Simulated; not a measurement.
# O_i (8-fold void) in SiO2 (P3_121), charge −1, part 2 of 2

Aim: the structure, spin and electronic states of O_i (8-fold void) in SiO2 (P3_121) with charge −1. The model is a cell of 72 host atoms with 1 O put in.

Plane-wave PAW DFT, r2SCAN; relaxation and single points of a defect supercell at fixed charge in a uniform background.

So far. Step 2 (Relaxing the atoms, r2SCAN): Among the atoms that came to bonding distance: Si39–O73 1.65 Å (from 2.47).

**3. Levels and charges at this geometry**

Level of this step: plane-wave PAW DFT, r2SCAN; single point of a charged defect supercell on the structure relaxed with r2SCAN; PAW set soft_1.

The relaxed structure is kept and the sampling changed to a 2×2×2 shifted mesh. This run also reports how far each state near the gap is spread, and the spin density at the nuclei.

The sampling is now a 2×2×2 shifted mesh.

Input file qm1_M1.point/input.yaml:

```yaml
crystal:
  checkpoint: "../qm1_M1.relax.run"
  host: checkpoint
total_charge: -1
basis:
  ecutwfc: 500
  xc_grid: 2
hamiltonian:
  xc: r2scan
  pseudopotentials: { kind: paw, paw: { folder: soft_1 } }
kpoints:
  mp_grid: { grid: [2, 2, 2], shift: [0.5, 0.5, 0.5] }
magnetization:
  spin_polarized: true
  initial_magnetization: 1
  spin_locking: { lock_magnetization: hard }
scf:
  occupations: { method: fermi_dirac, width: 0.01 }
  max_iter: 60
output:
  forces: true
  eigenvalues: true
  charged_corrections:
    epsilon: [2.49, 2.49, 2.52]
    static_epsilon: [4.64, 4.64, 4.86]
    defect_position: [1.0, 0.173454, 0.083333]
  eigenstates: { localisation: true }
  populations: true
  efg: {}
  band_densities: [{ bands: [v1, v1] }, { bands: [c1, c1] }]
  write_density: true
  write_potential: true
  volumetric_format: npy
  elf: true
checkpoint:
  read: "../qm1_M1.relax.run"
  write: "../qm1_M1.point.run"
  compress: false
  write_wavefunctions: false
  write_every: 100000
```

Launch:

```bash
dft run input.yaml --threads 8 --pin off --max-ram 22609MiB --backend cpu --events-out ev --progress --plain --runs-dir out
```

Numbers of over 12 decimals in the logs are rounded to 6 here.

The program printed:

```text
[...]
crystal.checkpoint: the structure is that of <dir>, a `relax` run, at its step 22: its result, under r2scan at a charge of -1 e; 73 atoms read, 0 with a starting moment; crystal.structure_sha256 for this input is
[...]
Crystal: 73 atoms, lattice volume = 908.797 Å³
Basis set: ecut = 500 eV, 23025 PW (Γ), exchange–correlation on 144×144×160 points (8 copies of the dense FFT grid, shifted against one another)
Bands: 269, of which v1, the nominal top of the filled ones, is band 196 counted from 1 (195 counted from 0)
Symmetry: 1 space group operations
[...]
k-points: 4 of 8 (time reversal used)
[...]
Stability of the state it starts from, as read at its close in the collinear treatment: not read, because the mixer in use, unlike msr1, does not test its closes by its own steps (another_mixer); its run was given moments
Starting moments: Σ|m| = 1 μB on 73 of 73 sites; this step starts from the density that it was given
[...]
SCF iter   5: F=-43281.268138 eV  HF=-43281.268138 eV  |F-HF|=8.05e-9  |Δ(HF+E_count)|=   3.49e-8  Δρ=1.15e-6 (↑1.13e-6 ↓1.15e-6)  dr2=4.11e-8  dr2_τ=3.34e-10  dr2_m=8.13e-11  M=1.000 μB ∫|m|=1.154 μB  ethr=2.56e-11  ⟨swp⟩=13.0  Hψ=14301  notcnv=0
SCF 1 converged in 5 iterations: F = -43281.268138 eV  dr2 = 4.11e-8
[...]
this state was not tested for a lower state beside it, because the mixer in use, unlike msr1, does not test its closes by its own steps (another_mixer; see scf.mixing.algorithm and scf.lower_state_search)
SCF converged after 5 iterations
Magnetization: 1.0000 μB (196.0000 up, 195.0000 down)
Absolute magnetization: 1.1542 μB (∫|ρ↑−ρ↓|, with the PAW one-centre terms)
[...]
Per-site moments (μB) at R_I (Å): [(4.223309336589077e-6, 0.661047), (-0.000851406, 0.657847), (-9.663603223719047e-6, 0.660933), [... 70 left out ...]
Free energy (F): -43281.268138 eV
[...]
Internal energy: -43281.268138 eV  (E = F + TS)
E sigma→0 (E₀):  -43281.268138 eV
Fermi energy:    4.647470 (↑ 6.166909, ↓ 4.630803) eV
[...]
--- Forces (eV/Å), atoms counted from 1 ---
  atom   1  Si    -0.00085285    -0.00226496     0.00097593
  atom   2  Si    -0.00251525    -0.00542594    -0.00206477
  [... 2 atoms left out ...]
  atom   5  O     -0.00098888    -0.00031023     0.00075834
  atom   6  O      0.00151911     0.00587172    -0.00608601
  atom   7  O     -0.00267012     0.00170844    -0.00436219
  [... 5 atoms left out ...]
  atom  13  O      0.00067261    -0.00097937     0.00189308
  [... 25 atoms left out ...]
  atom  39  Si     0.00025071    -0.00538361    -0.00425092
  [... 3 atoms left out ...]
  atom  43  O     -0.00262751     0.00114777    -0.00329879
  [... 10 atoms left out ...]
  atom  54  O      0.00019691    -0.00058963    -0.00039285
  [... 4 atoms left out ...]
  atom  59  O     -0.00061621    -0.00208250    -0.00411213
  [... 13 atoms left out ...]
  atom  73  O      0.00181581    -0.00203343    -0.00016850
  max |Σ_I F_I| component: 9.23e-4 eV/Å
--- PAW observables at the nuclei: V_zz in 10²¹ V/m², potentials from the cell's mean, atoms counted from 1 ---
  atom   1  Si V_zz =    +1.235897   η = 0.6094   by run symmetry: allowed
            electrostatic potential = -1354.082121 V   contact ρ = 12845.088484 e/Å³   contact ρ_s (e/Å³): all electrons +0.000154, valence +0.000154
  [... 6 lines on atoms farther from the defect left out ...]
  atom   5  O  V_zz =    +9.234604   η = 0.2037   by run symmetry: allowed
[...]
atom   6  O  V_zz =    +9.458202   η = 0.1499   by run symmetry: allowed
[...]
atom   7  O  V_zz =    +9.773040   η = 0.1321   by run symmetry: allowed
[...]
atom  13  O  V_zz =    +9.373268   η = 0.1687   by run symmetry: allowed
[...]
atom  39  Si V_zz =    -2.713260   η = 0.1459   by run symmetry: allowed
[...]
atom  43  O  V_zz =    +9.319307   η = 0.3762   by run symmetry: allowed
[...]
atom  54  O  V_zz =    +9.125402   η = 0.2657   by run symmetry: allowed
[...]
atom  59  O  V_zz =    +6.630618   η = 0.5919   by run symmetry: allowed
[...]
atom  73  O  V_zz =   +18.872388   η = 0.2585   by run symmetry: allowed
[...]
F Makov-Payne    = n/a  (the rows are of the electrons' constant alone; dft place-levels tells what screens the charge)
[...]
--- Band table (eV; the first three rows and the last of 8) ---
[...]
[... further k-points left out ...]
--- Löwdin populations: 73 sites ---
  site symbol       q [e]    m [muB]
     0     Si      2.2004    -0.0002
     1     Si      2.2339    -0.0097
  [... 2 atoms left out ...]
     4      O      6.7970    -0.0000
     5      O      6.7924    -0.0007
     6      O      6.7867     0.0000
  [... 5 atoms left out ...]
    12      O      6.7930     0.0000
  [... 25 atoms left out ...]
    38     Si      2.2755    -0.0314
  [... 3 atoms left out ...]
    42      O      6.7983    -0.0017
  [... 10 atoms left out ...]
    53      O      6.7959    -0.0001
  [... 4 atoms left out ...]
    58      O      6.7694     0.1148
  [... 13 atoms left out ...]
    72      O      6.5300     0.8275
  spilling = 0.013573 (of n_electrons = 391.000000)
--- Band densities, each state counted as filled ---
  window                                       electrons  max residual (eV)  cut levels
  bands: [v1, v1]                    1.000000 + 1.000000             2.6e-4           0
  bands: [c1, c1]                    1.000000 + 1.000000             1.0e-4           0
```

Elapsed: 2.3 min, on 8 threads of Arm Neoverse V2, shared host; peak memory 10 GiB; 16 min of CPU time.

Under r2SCAN at a 2×2×2 shifted mesh the largest force component on this structure is 0.02 eV/Å.

States next to the filling edge at the first k-point, on the run's own zero (eigenstates.tsv). The participation number counts the atoms that a state is spread over, of 73; bands count from 0.

```
spin  band  energy (eV)  occupation  participation  largest share on  share
down   189        2.018        1.00           38.6               O61   0.05
down   190        2.057        1.00           38.8               O43   0.05
down   191        2.440        1.00            8.0               O60   0.24
down   192        2.487        1.00            6.8               O44   0.22
down   193        3.107        1.00            4.6               O73   0.31
down   194        3.174        1.00            1.8               O73   0.73
down   195        6.088        0.00            1.9               O73   0.71
down   196        9.553        0.00           64.8               O32   0.02
down   197       10.203        0.00           48.8               O17   0.04
down   198       10.330        0.00           47.2               O53   0.04
down   199       10.532        0.00           54.7               O14   0.03
  up   190        2.044        1.00           39.9                O7   0.05
  up   191        2.332        1.00            9.5               O60   0.23
  up   192        2.433        1.00            7.4               O43   0.21
  up   193        2.654        1.00            5.1               O73   0.26
  up   194        2.723        1.00            2.2               O73   0.65
  up   195        3.206        1.00            3.7               O73   0.37
  up   196        9.543        0.00           65.0               O32   0.02
  up   197       10.200        0.00           48.8               O17   0.04
  up   198       10.324        0.00           47.2               O53   0.04
  up   199       10.524        0.00           55.2                O4   0.03
  up   200       10.934        0.00           50.5               O42   0.03
```

Under r2SCAN at the first k-point of a 2×2×2 shifted mesh, the highest filled state is spin up, spread over 4 of 73 atoms, and the lowest empty one, 2.88 eV above it, is spin down, spread over 2 of 73 atoms.

Löwdin populations of the atoms near the centre, and their excess over far atoms of the same element, which can also hold differences between inequivalent host sites (the log counts sites from 0):

```
atom  distance from the centre (Å)  electrons  excess
 O73                          1.70      6.530  -0.266
  O6                          2.28      6.792  -0.003
 O54                          2.33      6.796   0.000
 O13                          2.33      6.793  -0.002
Si39                          2.37      2.275   0.070
 Si1                          2.49      2.200  -0.005
  O7                          2.50      6.787  -0.009
 O43                          2.66      6.798   0.003
```

The largest moments in the atoms' spheres: O73 0.62, O44 0.10, O59 0.10, Si39 -0.01, O45 0.00, O67 0.00 μB.

Isotropic hyperfine couplings from the contact spin densities (Fermi contact term with core polarisation, no dipolar part), the largest:

```
atom  isotope  distance from the centre (Å)  contact spin density (e/Å³)  A (MHz)
 O73      17O                          1.70                        0.693    -62.3
Si39     29Si                          2.37                       -0.328     43.2
 O44      17O                          2.89                        0.185    -16.7
 O59      17O                          2.70                        0.181    -16.3
 Si2     29Si                          2.88                      -0.0525      6.9
Si55     29Si                          3.64                      -0.0512      6.7
  O4      17O                          3.49                      -0.0230      2.1
 O72      17O                          3.60                      -0.0225      2.0
 O40      17O                          5.13                       0.0160     -1.4
 O36      17O                          5.37                       0.0156     -1.4
```

Spin density in the bc plane at fractional x = 0.000, through the centre, with atoms of Si and O within 0.45 Å of it.

Ten even steps from '0' (-0.007 e/Å³) to '9' (0.061 e/Å³), each cell a mean:
```
1111111111111111111111111111
1111111111111111111111111111
1111111111111111111111111111
1111111111111111111111111111
1111111111111111111111111111
1111111111111111111111111111
1111111111111111111111111111
1111111111111111111111111111
1111111111111111111111111111
1111111111111111111111111111
1111111111111111111111111111
1111111111111111111111111111
1111111111111111111111111111
1111111111111111111111111111
1111111111111111111111111111
1110001111111111111111111111
1110000111111111111111111111
2431000111111111111111111111
4994100111111111111111111101
0563111111111111111111111000
1000001111111111111111111111
3310001111111111111111111112
1111111111111111111111111111
1111111111111111111111111111
```
Columns run along b (9.8 Å), rows up along c (10.8 Å). Atoms in or near the plane, at fractional coordinates: Si at (0.24, 0.34), Si at (0.23, 0.83), Si at (0.74, 0.33), Si at (0.75, 0.84), O at (0.32, 0.46).

Valence density in the bc plane at fractional x = 0.000, through the centre, with atoms of Si and O within 0.45 Å of it. It is the smooth field of the valence electrons, not physical close to the nuclei.

Ten steps, logarithmic in the rise over the least value, from '_' (0.0 e/Å³) to '@' (2.8 e/Å³), each cell a mean:
```
____..::::::--++######++--..____..::::::--==**####**==..
__..::--====++**%%%%%%**--..__..::--======++##%%%%**==::
__..--==++++==**####**==::..__..::==++++==++**##**++--..
__..--==++==--==++++==--..____..::==++++----==++==--..__
__..--==++====++****==--..____..::--==++====****++--..__
__..::==++++++**####**==::______::--====++**##%%##++::..
__..::------==**%%%%##++::______..::::--==**##%%##++--..
______....::--==******==::__________....::==******==::__
____________..::------::..______________..::------::..__
______________....::....____________________......______
______________..--==----....________________..::....____
______......::==**####**--..__________....::==++==--..__
__....::::----++%%@@@@%%++::____..::::::--++**####++--..
__..--==++==++**%%@@@@##++::....::--======**%%@@%%**--..
..::==++**++++++**##**++--..__..--==++++++**######++::..
__..--==++++==--++++==--..____..::==++==--==++++==--..__
__..::--======++****++--..____..::==++++====++++==::..__
::::::::----++**%%%%##++--..__..::==++++++++****++--....
++++++--::::==**%%@@%%++--..____::----====++****++--::--
**##**++--::::==**##**==::________....::::==++++==--::==
**##**==::....::------::..______________..::::::::..::==
======--..______......________________________..____..::
........______....::....____________________..::::......
__________....--======--..____________....::--======::..
```
Columns run along b (9.8 Å), rows up along c (10.8 Å). Atoms in or near the plane, at fractional coordinates: Si at (0.24, 0.34), Si at (0.23, 0.83), Si at (0.74, 0.33), Si at (0.75, 0.84), O at (0.32, 0.46).

ELF in the bc plane at fractional x = 0.000, through the centre, with atoms of Si and O within 0.45 Å of it. It is the smooth field of the valence electrons, not physical close to the nuclei.

Ten even steps from '_' (0.00) to '@' (0.86), each cell a mean:
```
____..::..__..++%%@@@@%%==________::::....--##@@@@@@**..
____::====::::**@@@@@@%%++..____::==++--::==%%@@@@@@##..
____::--==--..==%%%%%%**--______..--==--..::**%%%%**==__
______......--::::--::..__________......::--..--::..____
____..::--::..::====--..__________..::::..::==++==::____
____::==++--::**%%@@%%**--______..::--::::++%%@@%%##--__
____..----..::**@@@@@@%%==________........**@@@@@@%%++__
____________..++%%@@%%**::______________..++%%@@@@##--__
______________::====--..__________________::==++==::____
________________________________________________________
______________..--====::____________________......______
____________..==%%@@@@%%==________________--**####==..__
____..::::....**@@@@@@@@##::______::::__..++%%@@@@%%==__
__..==****--::**@@@@@@@@##::____--++==::::**@@@@@@@@++__
__::==****++::--**%%##**--______::==++--..==%%@@%%##--__
____::--==::::::..::::..__________..::..::::--==--::____
______........--****++--..________..--::::::::--..______
::::..____..--##@@@@@@##==______::==++--..==####**::____
####**--____--##@@@@@@%%++______..----....==%%%%##::__::
@@@@@@##::__..**%%@@@@##--________________--##%%++..__**
@@@@@@%%--____::==++==::__________________..----..__..**
++****==..____________________________________________::
__....__________......______________________..::::..____
______________--**####==..________________::++####**::__
```
Columns run along b (9.8 Å), rows up along c (10.8 Å). Atoms in or near the plane, at fractional coordinates: Si at (0.24, 0.34), Si at (0.23, 0.83), Si at (0.74, 0.33), Si at (0.75, 0.84), O at (0.32, 0.46).

**4. What came out**

```
charge                                                                 : −1
total moment                                                           : 1.00 μB, locked in the input
energy gained in the first finished relaxation of this state as set up : 6.63 eV, from the start as set up
largest displacement from the places given at the start                : 1.70 Å
neighbours of O73                                                      : Si 1.65, O 2.22, O 2.23, O 2.79, O 2.79, Si 2.80, Si 2.81 Å
highest filled state at the first k-point                              : spin up, spread over 4 of 73 atoms
lowest empty state at the first k-point                                : 2.88 eV above it, spin down, spread over 2 of 73 atoms
largest moment in an atom's sphere                                     : 0.62 μB on O73
largest contact hyperfine coupling                                     : -62 MHz (17O, O73)
```

In words: At charge −1 the cell relaxes by 6.63 eV from its start (a figure that depends in part on that start) in its first finished relaxation; after the last one (r2SCAN) atoms stand up to 1.70 Å from the places given at the start; at the first k-point the highest filled state is spread over 4 of 73 atoms and the lowest empty one lies 2.88 eV above it. The energy fell by 6.626 eV from the randomly displaced start; against the sites as typed, O73 ends farthest off, by 1.70 Å, once the mean shift is taken out. O73 ends 1.70 Å from where it was put, so the defect's name tells the start alone. Limits: r2SCAN makes the gap too small and tends to spread out bound carriers.

[Logs are printed without paths, hosts, clocks, repeated set-up lines and the standing remarks that a program may print on its own settings, such as how far it seeks lower states.]

[Hosts, paths, dates, database ids (printed as entryN), source tags and the programs' standing remarks are cut or masked in the printed files.]

[A defect's name tells the site on which it was built; relaxed atoms can leave that site.]

[For some hosts the program warned that the k-mesh of the response run may be too coarse for force constants and the static dielectric constant; such warnings are not shown here.]
